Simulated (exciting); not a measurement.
## Core excitons at the Cl K edge of SrClF

Aim: the Cl K absorption edge of SrClF with the electron–hole interaction treated explicitly, and what each term of the kernel does.

Program: exciting sodium. Level of theory: X-ray absorption, core-level Bethe-Salpeter equation, exchange and statically screened direct term, Tamm-Dancoff, all-electron LAPW+lo LDA. Results are calculated unless marked as measured.

## (1) Starting point

It takes space group P4/nmm (No. 129, tetragonal). Conventional cell: a = 4.126 Å, b = 4.126 Å, c = 6.958 Å, α = 90.00°, β = 90.00°, γ = 90.00°. Sr has 4 F at 2.49 Å and 6 Cl at 3.07 to 3.89 Å nearest. Cl has 6 Sr at 3.07 to 3.89 Å nearest. F has 4 Sr at 2.49 Å nearest. Farther neighbours and most contacts between anions are not listed.

Coordinates:

```
Sr Cl F
1.0
     4.12590    0.00000    0.00000
     0.00000    4.12590    0.00000
     0.00000    0.00000    6.95790
Sr Cl F
2 2 2
Direct
  0.00000 0.50000 0.79850
  0.50000 0.00000 0.20150
  0.00000 0.50000 0.35710
  0.50000 0.00000 0.64290
  0.50000 0.50000 0.00000
  0.00000 0.00000 0.00000
```

Differences between curves are given as r.m.s. difference over r.m.s. height.

## (2) The self-consistent potential

The species files are the program's own, with muffin-tin radii set in the input.

File input.xml:

```
<input>
  <title>SrClF</title>
  <structure speciespath="." autormt="false" epslat="1.0e-5">
    <crystal>
      <basevect>7.7968210162 0.0000000000 0.0000000000</basevect>
      <basevect>0.0000000000 7.7968210162 0.0000000000</basevect>
      <basevect>0.0000000000 0.0000000000 13.1485254001</basevect>
    </crystal>
    <species speciesfile="Sr.xml" rmt="2.464">
      <atom coord="0.0000000000 0.5000000000 0.7985000000"/>
      <atom coord="0.5000000000 0.0000000000 0.2015000000"/>
    </species>
    <species speciesfile="Cl.xml" rmt="2.300">
      <atom coord="0.0000000000 0.5000000000 0.3571000000"/>
      <atom coord="0.5000000000 0.0000000000 0.6429000000"/>
    </species>
    <species speciesfile="F.xml" rmt="2.108">
      <atom coord="0.5000000000 0.5000000000 0.0000000000"/>
      <atom coord="0.0000000000 0.0000000000 0.0000000000"/>
    </species>
  </structure>
  <groundstate do="fromscratch" xctype="LDA_PW" ngridk="4 4 2" rgkmax="7" gmaxvr="14" nempty="8" swidth="0.001" maxscl="100" epsengy="1e-5"/>
</input>
```

Command:

```
$ OMP_NUM_THREADS=1 mpirun -n 4 exciting
```

The program printed:

```text
EXCITING SODIUM started
********************************************************************************
* Ground-state run starting from atomic densities                              *
********************************************************************************
+ Starting initialization                                                      +
 Lattice vectors (cartesian) :
      7.7968210162      0.0000000000      0.0000000000
      0.0000000000      7.7968210162      0.0000000000
      0.0000000000      0.0000000000     13.1485254001
 Reciprocal lattice vectors (cartesian) :
      0.8058650178      0.0000000000      0.0000000000
      0.0000000000      0.8058650178      0.0000000000
      0.0000000000      0.0000000000      0.4778623546
 Unit cell volume                           :     799.3043546121
 Brillouin zone volume                      :       0.3103326186
 Species :    1 (Sr)
     parameters loaded from                 :    Sr.xml
     name                                   :    strontium
     nuclear charge                         :     -38.00000000
     electronic charge                      :      38.00000000
     atomic mass                            :  159721.48900000
     muffin-tin radius                      :       2.46400000
     # of radial points in muffin-tin       :     400
     atomic positions (lattice) :
       1 :   0.00000000  0.00000000  0.00000000
       2 :   0.50000000  0.50000000  0.40300000
 Species :    2 (Cl)
     parameters loaded from                 :    Cl.xml
     name                                   :    chlorine
     nuclear charge                         :     -17.00000000
     electronic charge                      :      17.00000000
     atomic mass                            :   64626.31859000
     muffin-tin radius                      :       2.30000000
     # of radial points in muffin-tin       :     300
     atomic positions (lattice) :
       1 :   0.00000000  0.00000000  0.55860000
       2 :   0.50000000  0.50000000  0.84440000
 Species :    3 (F)
     parameters loaded from                 :    F.xml
     name                                   :    fluorine
     nuclear charge                         :      -9.00000000
     electronic charge                      :       9.00000000
     atomic mass                            :   34631.97043000
     muffin-tin radius                      :       2.10800000
     # of radial points in muffin-tin       :     250
     atomic positions (lattice) :
       1 :   0.50000000  0.00000000  0.20150000
       2 :   0.00000000  0.50000000  0.20150000
 Total number of atoms per unit cell        :       6
 Spin treatment                             :    spin-unpolarised
 Number of Bravais lattice symmetries       :      16
 Number of crystal symmetries               :      16
 k-point grid                               :       4    4    2
 Total number of k-points                   :      12
 k-point set is reduced with crystal symmetries
 R^MT_min * |G+k|_max (rgkmax)              :       7.00000000
 Species with R^MT_min                      :       3 (F)
 Maximum |G+k| for APW functions            :       3.32068311
 Maximum |G| for potential and density      :      14.00000000
 G-vector grid sizes                        :      36    36    60
 Total number of G-vectors                  :   37127
 Maximum angular momentum used for
     APW functions                          :       8
     computing H and O matrix elements      :       8
     potential and density                  :       8
     inner part of muffin-tin               :       2
 Total nuclear charge                       :    -128.00000000
 Total electronic charge                    :     128.00000000
 Total core charge                          :      80.00000000
 Total valence charge                       :      48.00000000
 Number of empty states                     :       8
 Total number of valence states             :      33
 Maximum Hamiltonian size                   :     546
 Maximum number of plane-waves              :     512
 Total number of local-orbitals             :      34
 Exchange-correlation type                  :       3
     Perdew-Wang, Phys. Rev. B 45, 13244 (1992)
 Smearing scheme                            :    Gaussian
 Smearing width                             :       0.00100000
 Using multisecant Broyden potential mixing
+ Ending initialization                                                        +
********************************************************************************
* Groundstate module started                                                   *
********************************************************************************
 Output level for this task is set to normal
+ Self-consistent loop started                                                 +
 Density and potential initialised from atomic data
+ SCF iteration number :    1                                                  +
 Total energy                               :     -7476.54207281
 _______________________________________________________________
 Fermi energy                               :         0.13853319
 Kinetic energy                             :      7661.98606173
 Coulomb energy                             :    -14861.44312778
 Exchange energy                            :      -266.12277978
 Correlation energy                         :       -10.96222697
 DOS at Fermi energy (states/Ha/cell)       :         0.00000000
 Electron charges :
     core                                   :        80.00000000
     core leakage                           :         0.00014796
     valence                                :        48.00000000
     interstitial                           :         5.88486592
     charge in muffin-tin spheres :
                  atom     1    Sr          :        35.67397921
                  atom     2    Sr          :        35.67397921
                  atom     3    Cl          :        15.98397893
                  atom     4    Cl          :        15.98397893
                  atom     5     F          :         9.39960890
                  atom     6     F          :         9.39960890
     total charge in muffin-tins            :       122.11513408
     total charge                           :       128.00000000
 Estimated fundamental gap                  :         0.20961936
        valence-band maximum at    1      0.0000  0.0000  0.0000
     conduction-band minimum at    1      0.0000  0.0000  0.0000
[... further iterations ...]
| Convergence targets achieved. Performing final SCF iteration                 +
 Total energy                               :     -7472.05735685
 _______________________________________________________________
 Fermi energy                               :         0.14747151
 Kinetic energy                             :      7663.41788174
 Coulomb energy                             :    -14858.88577101
 Exchange energy                            :      -265.64671551
 Correlation energy                         :       -10.94275208
 DOS at Fermi energy (states/Ha/cell)       :         0.00000000
 Electron charges :
     core                                   :        80.00000000
     core leakage                           :         0.00014652
     valence                                :        48.00000000
     interstitial                           :         6.27934766
     charge in muffin-tin spheres :
                  atom     1    Sr          :        35.74804502
                  atom     2    Sr          :        35.74804502
                  atom     3    Cl          :        15.92837633
                  atom     4    Cl          :        15.92837633
                  atom     5     F          :         9.18390482
                  atom     6     F          :         9.18390482
     total charge in muffin-tins            :       121.72065234
     total charge                           :       128.00000000
 Estimated fundamental gap                  :         0.20654011
        valence-band maximum at    1      0.0000  0.0000  0.0000
     conduction-band minimum at    1      0.0000  0.0000  0.0000
+ Self-consistent loop stopped                                                 +
 STATE.OUT is written
********************************************************************************
* Groundstate module stopped                                                   *
********************************************************************************
 Total time spent (seconds)                 :        41.80
| EXCITING SODIUM stopped                                                      =
```

Run time: 44 s. Hardware: 4 MPI ranks of Arm Neoverse V1, shared host.

The mesh shows a gap of 5.62 eV. Core levels (Dirac, from the valence top):

```csv
atom,level,energy (eV)
Cl,1s1/2,-2732.4
Cl,2s1/2,-242.5
Cl,2p1/2,-183.5
Cl,2p3/2,-181.8
```

## (3) A richer basis for the empty states

Each species file gets more local orbitals, built from u and its energy derivative at 0.15 Ha and u at 0.9 Ha.

input.xml is that of step 2.

File SPECIES.xml, added lines:

```
<lo l="L">  <!-- L = 0, 1, 2 -->
  <wf matchingOrder="0" trialEnergy="0.1500" searchE="false"/>
  <wf matchingOrder="1" trialEnergy="0.1500" searchE="false"/>
  <wf matchingOrder="0" trialEnergy="0.9000" searchE="false"/>
</lo>
```

Command:

```
$ OMP_NUM_THREADS=1 mpirun -n 4 exciting
```

The program printed:

```text
EXCITING SODIUM started
********************************************************************************
* Ground-state run starting from atomic densities                              *
********************************************************************************
+ Starting initialization                                                      +
[... lattice and species ...]
 Spin treatment                             :    spin-unpolarised
 Number of Bravais lattice symmetries       :      16
[...]
valence-band maximum at    1      0.0000  0.0000  0.0000
     conduction-band minimum at    1      0.0000  0.0000  0.0000
+ Self-consistent loop stopped                                                 +
 STATE.OUT is written
********************************************************************************
* Groundstate module stopped                                                   *
********************************************************************************
 Total time spent (seconds)                 :        46.74
| EXCITING SODIUM stopped                                                      =
[key lines of the parts left out:]
Total energy                               :     -7472.05920377
Fermi energy                               :         0.14781208
```

It took 48 s on 4 MPI ranks.

Against the first ground state the total energy moves by -8 meV an atom and the gap by -0.01 eV.

[end of part 1 of 3]

[Banner, clock and machine lines of the logs are left out without a mark of their own.]

[Logs are printed without paths, hosts, clocks, repeated set-up lines and the standing remarks that a program may print on its own settings, such as how far it seeks lower states.]

[Hosts, paths, dates, database ids (printed as entryN), source tags and the programs' standing remarks are cut or masked in the printed files.]
